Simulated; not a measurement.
## PbO2 (model structure): convergence and level of theory in optics

Aim: to see which settings the spectrum of PbO2 (model structure) depends on, and what each costs. The cell was made here by substitution or stacking, whether or not such a phase is known.

Program: an electronic-structure code. Level of theory: DFT, PBE, plane-wave PAW, default files, scalar-relativistic, independent-particle optical response without local fields. Results are calculated unless marked as measured.

Report form: the programs' logs are mostly left out.

### Step 1. Set-up

The cell holds 3 atoms: 1 Pb and 2 O. Cell: a = 3.309 Å, b = 3.309 Å, c = 27.956 Å, α = 90.0°, β = 90.0°, γ = 60.0°. All Sn replaced by Pb in a single layer of SnO2. Vacuum lies along c. The height across the vacuum is the one that the program set for its solve, not the one typed.

### Step 2. Relaxation

Spectra hang on bond lengths, so the cell is first brought to its minimum.

This step: DFT, PBE, plane-wave PAW, default files, scalar-relativistic, relaxation.

Input file input.yaml:

```yaml
crystal:
  lattice:
    - [3.30937203, 0.0, 0.0]
    - [1.65468602, 2.86600025, 0.0]
    - [0.0, 0.0, 18.03074667]
  atoms:
    - { symbol: Pb, position: [0.33333333, 0.33333333, 0.5] }
    - { symbol: O, position: [0.0, 0.0, 0.44237743] }
    - { symbol: O, position: [0.66666667, 0.66666667, 0.55762257] }
  periodic: [true, true, false]
kpoints:
  mp_grid: { grid: [9, 9, 1] }
scf:
  occupations: { method: fermi_dirac, width: 0.05 }
hamiltonian:
  xc: pbe
  pseudopotentials: { kind: paw }
output:
  forces: true
  stress: true
relax:
  f_tol: 0.02
  max_steps: 50
  cell: {}
```

Run with:

```sh
dft run input.yaml --threads 4 --pin off --max-ram 8192MiB --backend cpu --events-out ev --progress --plain --runs-dir out
```

Wall time 8.5 s (4 threads of Intel Xeon Platinum 8488C (Sapphire Rapids), shared host); peak memory 0.6 GiB; 21 s of CPU time.

With the open boundary the program solves in a cell lengthened to 28.0 Å along the normal; volumes below are of that cell.

Step by step:

| step | energy less that of the first step (eV) | largest force component (eV/Å) | volume (Å³) |
| --- | --- | --- | --- |
| 1 | 0.0000 | 0.8318 | 265.15 |
| 2 | -0.1234 | 0.0344 | 279.37 |
| 3 | -0.1233 | 0.0231 | 281.22 |
| 4 | -0.1234 | 0.0027 | 281.12 |
| 5* | -0.1357 | 0.0016 | 281.12 |
| 6 | -0.1354 | 0.0004 | 282.06 |
| 7* | -0.1359 | 0.0004 | 282.06 |

Relaxation steps marked * repeat the geometry before them on a plane-wave basis chosen anew for their cell, so energy and pressure can jump there.

The run keeps the 12 symmetry operations that it works with, so distortions that break them were not tested.

| cell as run | before | after | change |
| --- | --- | --- | --- |
| a (Å) | 3.309 | 3.413 | +3.1 % |
| b (Å) | 3.309 | 3.413 | +3.1 % |

The atoms that moved most (Å, along periodic axes as changes of fractional coordinates times the final cell, across vacuum about the mean position):

| atom | dx | dy | dz | length |
| --- | --- | --- | --- | --- |
| O3 | 0.000 | 0.000 | 0.023 | 0.023 |
| O2 | 0.000 | 0.000 | -0.023 | 0.023 |

Final coordinates:

```cif
data_structure
_symmetry_space_group_name_H-M 'P 1'
_symmetry_Int_Tables_number 1
_cell_length_a 3.4133
_cell_length_b 3.4133
_cell_length_c 27.9559
_cell_angle_alpha 90.000
_cell_angle_beta 90.000
_cell_angle_gamma 60.000
_cell_volume 282.06
loop_
_atom_site_label
_atom_site_type_symbol
_atom_site_fract_x
_atom_site_fract_y
_atom_site_fract_z
_atom_site_occupancy
Pb1 Pb 0.33333 0.33333 0.32249 1
O2 O 0.00000 0.00000 0.28450 1
O3 O 0.66667 0.66667 0.36047 1
```

The relaxation ends with a largest force component of 4.3e-4 eV/Å.

### Step 3. Spectrum

The spectrum is a sum over vertical transitions between filled and empty bands at the fixed density, so many empty bands are needed.

This step: DFT, PBE, plane-wave PAW, default files, scalar-relativistic, independent-particle optical response without local fields.

Input file input.yaml:

```yaml
crystal:
  lattice:
    - [3.4132639558, -3.0e-09, 0.0]
    - [1.7066319805, 2.9559732941, 0.0]
    - [0.0, 0.0, 17.12]
  atoms:
    - { symbol: Pb, position: [0.3333333333, 0.3333333333, 0.5] }
    - { symbol: O, position: [0.0, 0.0, 0.4379714786] }
    - { symbol: O, position: [0.6666666667, 0.6666666667, 0.5620285214] }
kpoints:
  mp_grid: { grid: [9, 9, 1] }
scf:
  occupations: { method: fixed }
hamiltonian:
  xc: pbe
  pseudopotentials: { kind: paw }
output:
  optics:
    e_range: [0, 10]
    de: 0.05
    sigma: 0.1
    nscf_kmesh: { grid: [18, 18, 1] }
    bands: { spectra_wanted_up_to: 10 }
```

It took 8.6 s on 4 threads; peak memory 0.79 GiB; 32 s of CPU time.

Read-outs, printed or worked out from the files:

| Quantity | Value |
| --- | --- |
| static polarisability along x | 2.185 Å |
| onset (0.5 % absorbance, or the direct gap if higher) | 2.132 eV |
| strongest absorbance peak | 6.833 eV |
| peak absorbance | 20.78 % |
| least direct gap on the mesh | 1.626 eV |
| bands summed | 27 |
| spectra valid up to | 14.55 eV |
| program's estimate of the k-sum error in Im epsilon | 0.11 % |
| electrons in the f-sum | 9.301 |

The absorbance of the free sheet, E ∥ x or y has structure finer than the step of the table below, so its rows give means over 0.25 eV, whole bins alone (the curve runs from 0 to 10 eV). Peaks (eV: height): 5.750: 13.3, 6.850: 20.7.

Absorbance of the free sheet, E ∥ x or y against photon energy; means over each step:

| photon energy (eV) | absorbance of the free sheet, E ∥ x or y (%) |
| --- | --- |
| 1.25 | 0 |
| 1.50 | 0.0108 |
| 1.75 | 0.172 |
| 2.00 | 0.379 |
| 2.25 | 0.755 |
| 2.50 | 3.18 |
| 2.75 | 4.08 |
| 3.00 | 4.11 |
| 3.25 | 4.25 |
| 3.50 | 3.88 |
| 3.75 | 3.50 |
| 4.00 | 3.54 |
| 4.25 | 4.12 |
| 4.50 | 4.15 |
| 4.75 | 4.03 |
| 5.00 | 4.37 |
| 5.25 | 5.16 |
| 5.50 | 8.04 |
| 5.75 | 12.4 |
| 6.00 | 9.98 |
| 6.25 | 8.86 |
| 6.50 | 9.96 |
| 6.75 | 17.6 |
| 7.00 | 14.1 |
| 7.25 | 7.40 |
| 7.50 | 4.87 |
| 7.75 | 3.56 |
| 8.00 | 3.00 |
| 8.25 | 3.99 |
| 8.50 | 2.94 |
| 8.75 | 2.72 |
| 9.00 | 2.93 |
| 9.25 | 2.98 |
| 9.50 | 2.32 |
| 9.75 | 3.15 |

### Step 4. Functional r2SCAN

r2SCAN is a meta-GGA; through the kinetic-energy density it tends to open gaps somewhat over a GGA.

This step: DFT, r2SCAN, plane-wave PAW, default files, scalar-relativistic, independent-particle optical response without local fields.

Changes to input.yaml since step 3:

```diff
@@ -14,3 +14,3 @@
 hamiltonian:
-  xc: pbe
+  xc: r2scan
   pseudopotentials: { kind: paw }
```

The job ended after 20 s (4 threads; peak memory 1.1 GiB; 75 s of CPU time).

Numbers from this step:

```
static polarisability along x                         : 1.941 Å
onset (0.5 % absorbance, or the direct gap if higher) : 2.400 eV
strongest absorbance peak                             : 7.524 eV
peak absorbance                                       : 18.03 %
least direct gap on the mesh                          : 1.852 eV
bands summed                                          : 26
spectra valid up to                                   : 14.57 eV
program's estimate of the k-sum error in Im epsilon   : 0.12 %
electrons in the f-sum                                : 9.297
```

The absorbance of the free sheet has structure finer than the step of the table below, so its rows give means over 0.25 eV, whole bins alone (the curve runs from 0 to 10 eV). Peaks (eV: height): base run 5.750: 13.3, 6.850: 20.7; functional r2SCAN 6.200: 13.1, 7.150: 13.9, 7.500: 17.7.

The runs together. Absorbance of the free sheet against photon energy; means over each step:

| photon energy (eV) | base run (%) | functional r2SCAN (%) |
| --- | --- | --- |
| 1.25 | 0 | 0 |
| 1.50 | 0.0108 | 0 |
| 1.75 | 0.172 | 0.0149 |
| 2.00 | 0.379 | 0.181 |
| 2.25 | 0.755 | 0.372 |
| 2.50 | 3.18 | 0.727 |
| 2.75 | 4.08 | 3.15 |
| 3.00 | 4.11 | 4.04 |
| 3.25 | 4.25 | 4.04 |
| 3.50 | 3.88 | 4.13 |
| 3.75 | 3.50 | 4.14 |
| 4.00 | 3.54 | 3.68 |
| 4.25 | 4.12 | 3.49 |
| 4.50 | 4.15 | 3.72 |
| 4.75 | 4.03 | 4.33 |
| 5.00 | 4.37 | 4.10 |
| 5.25 | 5.16 | 4.22 |
| 5.50 | 8.04 | 4.73 |
| 5.75 | 12.4 | 5.76 |
| 6.00 | 9.98 | 8.92 |
| 6.25 | 8.86 | 11.9 |
| 6.50 | 9.96 | 9.18 |
| 6.75 | 17.6 | 8.66 |
| 7.00 | 14.1 | 10.5 |
| 7.25 | 7.40 | 10.9 |
| 7.50 | 4.87 | 15.1 |
| 7.75 | 3.56 | 10.2 |
| 8.00 | 3.00 | 6.26 |
| 8.25 | 3.99 | 4.37 |
| 8.50 | 2.94 | 3.32 |
| 8.75 | 2.72 | 2.91 |
| 9.00 | 2.93 | 4.14 |
| 9.25 | 2.98 | 2.82 |
| 9.50 | 2.32 | 2.88 |
| 9.75 | 3.15 | 3.79 |

The static polarisability goes from 2.18 to 1.94 Å, the least direct gap goes from 1.63 to 1.85 eV, the onset goes from 2.13 to 2.40 eV and the strongest peak goes from 6.83 to 7.52 eV, at 2.3 times the base run's time.

### Step 5. Summary of results

| Quantity | Value |
| --- | --- |
| static polarisability along x | 2.18 Å |
| onset (0.5 % absorbance, or the direct gap if higher) | 2.13 eV |
| strongest absorbance peak | 6.83 eV |
| peak absorbance | 20.8 % |

In words: The static polarisability moves in “functional r2SCAN” (-11 %). The absorbance passes 0.5 % only at 2.13 eV, 0.51 eV above the least direct gap: the lowest transitions are weak or forbidden for this polarisation, or few states take part. Excitons and phonon-assisted transitions are missing, and so are local fields; PBE gaps are as a rule too small, which pulls the onset down and the polarisability up, while the missing spin-orbit coupling works the other way with such heavy atoms. In the base run ε includes the program's bounded estimate of what the bands above those summed add. Spin-orbit coupling is left out although heavy atoms are present. In the base run the cell is 17.1 Å high, and the in-plane polarisability is (ε − 1) times that height over 4π; a run in another cell uses its own height.

[Logs are printed without paths, hosts, clocks, repeated set-up lines and the standing remarks that a program may print on its own settings, such as how far it seeks lower states.]

[Hosts, paths, dates, database ids (printed as entryN), source tags and the programs' standing remarks are cut or masked in the printed files.]
